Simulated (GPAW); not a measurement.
# TlCl: optical spectrum from first principles, part 2 of 2

Wanted: where TlCl starts to absorb, how strongly, and its refractive index. The cell comes from an older database entry, whose edges can differ from later determinations, mostly by under a per cent.

GPAW 26.7.0; DFT, PBE, plane-wave PAW (GPAW data sets), scalar-relativistic, RPA, optical limit.

So far. Step 2 (Ground state): There is a gap, 2.03 eV on this mesh (points off the mesh can give less), so no carriers' term is needed.

The database entry behind the starting cell differs from later determinations by our own check (0.1 to 0.3 % short, probably kX units), so it need not match the best structure at ambient conditions.

## 4. Dielectric function, RPA

Transitions between filled and empty bands, summed over the zone, give the optical response, so mesh, band count and broadening shape it.

The induced potential is part of this response.

This step: DFT, PBE, plane-wave PAW (GPAW data sets), scalar-relativistic, RPA, optical limit (GPAW 26.7.0).

The input, df.py:

```python
from gpaw.response.df import DielectricFunction

df = DielectricFunction('full.gpw', frequencies={'type': 'nonlinear', 'domega0': 0.03, 'omega2': 8},
                        ecut=50,
                        eta=0.15,
                        nbands=38,
                        txt='df.txt')
for direction in ['x', 'z']:
    df.get_dielectric_function(xc='RPA', direction=direction, filename=f'df_{direction}.csv')
```

Command:

```console
OMP_NUM_THREADS=1 python df.py
```

Numbers of over 12 decimals in the logs are rounded to 6 here.

The program printed:

```text
Using integrator: PointIntegrator
NonLinearFrequencyDescriptor(from 0.000 to 50.231 eV, 466 points)
Nonperiodic BCs:  [False False False]
Using integrator: PointIntegrator
NonLinearFrequencyDescriptor(from 0.000 to 50.231 eV, 466 points)
Nonperiodic BCs:  [False False False]

Calculating chi0 body with:
    Ground state adapter containing:
    Number of spins: 1
    Number of kpoints: 729
    Number of irreducible kpoints: 35
    Number of completely occupied states: 10
    Number of partially occupied states: 10

    Linear response parametrization:
    q_c: [0.0, 0.0, 0.0]
    Number of frequency points: 466
    Planewave cutoff: 50.0
    Number of bands: 38
    Number of planewaves: 33
    Broadening (eta): 0.15

Integrating chi0 body.

Symmetries of q_c:
    Direct symmetries (Uq -> q): 48
    Indirect symmetries (TUq -> q): 0
In total 48 allowed symmetries.

35 groups of equivalent kpoints. 95.198903% reduction.

Integral kind: spectral function

Calculating chi0 optical extensions with:
    Ground state adapter containing:
    Number of spins: 1
    Number of kpoints: 729
    Number of irreducible kpoints: 35
    Number of completely occupied states: 10
    Number of partially occupied states: 10

    Linear response parametrization:
    Number of frequency points: 466
    Planewave cutoff: 50.0
    Number of bands: 38
    Number of planewaves: 33
    Broadening (eta): 0.15
Integrating chi0 head and wings.

Symmetries of q_c:
    Direct symmetries (Uq -> q): 48
    Indirect symmetries (TUq -> q): 0
In total 48 allowed symmetries.

35 groups of equivalent kpoints. 95.198903% reduction.

Integral kind: spectral function wings
```

Wall time 4.7 s (1 thread of Arm Neoverse V2, shared host); peak memory 0.24 GiB.

This step gave:

| Item | Value |
| --- | --- |
| electronic dielectric constant ε∞, mean over x, y and z (by symmetry where fewer were run) | 4.979 |
| main peak of Im epsilon, first axis | 5.342 eV |

Some rows of df_x.csv (energy; Re and Im without local fields; Re and Im with them):

```text
0.000000, 5.753201, 0.000000, 4.978673, 0.000000
0.429336, 5.787791, 0.024619, 5.008047, 0.020919
0.878195, 5.903867, 0.054741, 5.106780, 0.046634
1.347938, 6.138129, 0.100208, 5.306824, 0.085851
1.840057, 6.593064, 0.203953, 5.698573, 0.176976
2.356191, 7.165494, 0.857705, 6.184357, 0.766080
2.898142, 7.047734, 1.651742, 6.031547, 1.490300
3.467895, 8.070676, 1.848107, 6.815029, 1.685859
4.067647, 8.846716, 5.504005, 7.309024, 4.722386
4.699832, 8.609398, 7.734872, 6.777722, 6.138448
5.367152, 1.094520, 11.627586, 1.584981, 9.572592
6.072622, -1.031249, 6.241079, -0.641773, 5.288167
6.819608, -0.181783, 4.335264, -0.039480, 3.338384
7.611886, 0.236623, 3.446886, 0.216925, 2.569713
8.453705, -1.066783, 2.666226, -0.515428, 2.127052
9.349861, 0.713550, 1.665115, 0.482469, 1.215577
10.305790, 0.479818, 2.548793, 0.671630, 1.625773
11.327680, -0.198690, 1.473080, 0.145257, 1.242502
12.422601, 0.625626, 1.368134, 0.606531, 1.144771
13.598673, 0.350989, 1.957339, 0.838573, 1.396655
```

Values under the direct gap are tails of Lorentzian lines. Table of Im ε, E ∥ x or z by photon energy; read off at these points:

```
photon energy (eV)  Im ε, E ∥ x or z
              0.00                 0
              0.50            0.0246
              1.00            0.0551
              1.50             0.105
              2.00             0.253
              2.50             0.754
              3.00              1.35
              3.50              1.73
              4.00              4.45
              4.50              5.18
              5.00              8.92
              5.32              9.57
              5.50              8.42
              6.00              5.60
              6.50              3.60
              7.00              3.23
              7.50              2.52
              8.00              2.72
              8.50              2.07
              9.00              1.14
              9.50              1.30
             10.00              1.66
             10.50              1.88
             11.00              1.63
             11.50              1.12
             12.00             0.843
             12.50              1.04
             13.00              1.10
             13.50              1.29
```

The Re ε, E ∥ x or z by photon energy:

photon energy (eV), Re ε, E ∥ x or z and a bar from the least value:
```
      0.0       4.98 #####################
      0.5       5.02 #####################
      1.0       5.15 #####################
      1.5       5.40 ######################
      2.0       5.90 ########################
      2.5       6.41 ##########################
      3.0       6.38 #########################
      3.5       6.99 ############################
      4.0       7.66 ##############################
      4.5       6.34 #########################
      5.0       5.35 ######################
      5.5      -0.25 ##
      6.0      -0.44 #
      6.5      -0.86 
      7.0      -0.11 ###
      7.5      -0.13 ###
      8.0      -0.20 ##
      8.5      -0.45 #
      9.0      -0.24 ##
      9.5       0.54 #####
     10.0       0.83 ######
     10.5       0.55 #####
     11.0       0.14 ####
     11.5       0.24 ####
     12.0       0.48 #####
     12.5       0.60 #####
     13.0       0.77 ######
     13.5       0.88 ######
```

Refractive index n and extinction k against photon energy:

```
photon energy (eV)      n        k
               0.0   2.23        0
               0.5   2.24  0.00549
               1.0   2.27   0.0121
               1.5   2.32   0.0225
               2.0   2.43   0.0520
               2.5   2.54    0.149
               3.0   2.54    0.266
               3.5   2.66    0.325
               4.0   2.87    0.775
               4.5   2.69    0.961
               5.0   2.81     1.59
               5.5   2.02     2.08
               6.0   1.61     1.74
               6.5   1.19     1.51
               7.0   1.25     1.29
               7.5   1.09     1.15
               8.0   1.12     1.21
               8.5  0.912     1.13
               9.0  0.682    0.838
               9.5  0.985    0.659
              10.0   1.16    0.714
              10.5   1.12    0.839
              11.0  0.941    0.866
              11.5  0.830    0.672
              12.0  0.854    0.494
              12.5  0.952    0.548
              13.0   1.03    0.534
              13.5   1.10    0.585
```

The loss function −Im 1/ε at q → 0, E ∥ x or z has structure finer than the step of the table below, so its rows give means over 0.5 eV, whole bins alone (the curve runs from 0 to 14.0 eV). Peaks (eV: height): 9.09: 0.946, 11.87: 0.941, 12.50: 0.719.

Values under the direct gap are tails of Lorentzian lines. The loss function −Im 1/ε at q → 0, E ∥ x or z by energy loss; means over each step:

energy loss (eV), loss function −Im 1/ε at q → 0, E ∥ x or z and a bar:
```
      0.5      0.001 
      1.0      0.002 
      1.5      0.004 
      2.0      0.008 
      2.5      0.022 #
      3.0      0.038 #
      3.5      0.038 #
      4.0      0.056 ##
      4.5      0.074 ###
      5.0      0.084 ###
      5.5      0.125 ####
      6.0      0.186 #######
      6.5      0.261 #########
      7.0      0.304 ###########
      7.5      0.360 #############
      8.0      0.361 #############
      8.5      0.445 ################
      9.0      0.766 ###########################
      9.5      0.670 ########################
     10.0      0.517 ##################
     10.5      0.519 ##################
     11.0      0.637 #######################
     11.5      0.842 ##############################
     12.0      0.827 #############################
     12.5      0.656 #######################
     13.0      0.610 ######################
     13.5      0.546 ###################
```

The reflectivity at normal incidence, E ∥ x or z by photon energy; read off at these points:

photon energy (eV), reflectivity at normal incidence, E ∥ x or z (%) and a bar from the least value:
```
    0.000       14.5 ########
    0.250       14.6 ########
    0.500       14.7 ########
    0.750       14.8 ########
    1.000       15.1 ########
    1.250       15.4 #########
    1.500       15.9 #########
    1.750       16.5 ##########
    2.000       17.4 ##########
    2.250       18.5 ###########
    2.500       19.0 ############
    2.750       20.3 #############
    3.000       19.4 ############
    3.250       20.2 #############
    3.500       21.2 ##############
    3.750       23.8 ################
    4.000       26.4 ##################
    4.250       26.2 ##################
    4.500       26.0 ##################
    4.750       29.1 #####################
    5.000       34.1 #########################
    5.250       35.7 ##########################
    5.500       40.0 ##############################
    5.750       34.7 #########################
    6.000       34.6 #########################
    6.250       32.9 ########################
    6.500       32.7 ########################
    6.750       26.0 ##################
    7.000       25.7 ##################
    7.250       26.8 ###################
    7.323       27.7 ###################
    7.500       23.4 ###############
    7.750       22.0 ##############
    8.000       24.7 #################
    8.250       25.8 ##################
    8.500       26.2 ##################
    8.750       27.5 ###################
    8.831       28.6 ####################
    9.000       22.8 ###############
    9.250       10.8 #####
    9.500        9.9 ####
    9.750        8.9 ###
   10.000       10.4 ####
   10.250       11.7 #####
   10.500       13.8 #######
   10.750       14.9 ########
   11.000       16.7 ##########
   11.250       15.4 #########
   11.500       12.7 ######
   11.750       11.2 #####
   12.000        7.2 #
   12.250        5.6 
   12.500        7.4 ##
   12.750        6.4 #
   13.000        6.5 #
   13.250        6.4 #
   13.500        7.4 ##
   13.750       10.8 #####
```

From ε follow the optical constants at some laser and lamp lines:

```csv
wavelength (nm),n,k,R (%),1/α
1550,2.25,0.009,14.9,13 µm
800,2.33,0.024,16.0,2.7 µm
633,2.42,0.047,17.2,1.1 µm
450,2.58,0.353,20.2,101 nm
365,2.58,0.340,20.2,86 nm
308,2.86,0.803,26.4,31 nm
193,1.28,1.605,34.1,9.6 nm
```

Below the direct gap, k and the depth come from the tails of the Lorentzian lines, not from transitions.

## 5. Results

* electronic dielectric constant ε∞, mean over x, y and z (by symmetry where fewer were run) (RPA): 4.98
* main peak of Im epsilon, first axis: 5.34 eV

At this level (PBE, RPA) TlCl has ε∞ = 4.98 and n = 2.25 at 1550 nm, and Im ε peaks at 5.3 eV. On the mesh the gap is 2.32 eV and the least direct gap 2.32 eV. Local fields change the static value along x from 5.75 to 4.98 (-13 %). Distinct maxima of Im ε, read by a parabola through the highest points, lie at 2.79 eV (1.9), 5.34 eV (9.6), 7.82 eV (3.0) and 10.53 eV (1.9). Excitons and phonon-assisted transitions are missing; PBE gaps are as a rule too small, which pulls the onset down and ε∞ up, while the missing spin-orbit coupling works the other way with such heavy atoms. Spin-orbit coupling is left out although heavy atoms are present. The sum runs over mesh points, so small or evenly spaced maxima can still be ripples of the mesh.

[Machine, clock and banner lines and Python warnings are left out of the logs.]

[Logs are printed without paths, hosts, clocks, repeated set-up lines and the standing remarks that a program may print on its own settings, such as how far it seeks lower states.]

[Hosts, paths, dates, database ids (printed as entryN), source tags and the programs' standing remarks are cut or masked in the printed files.]
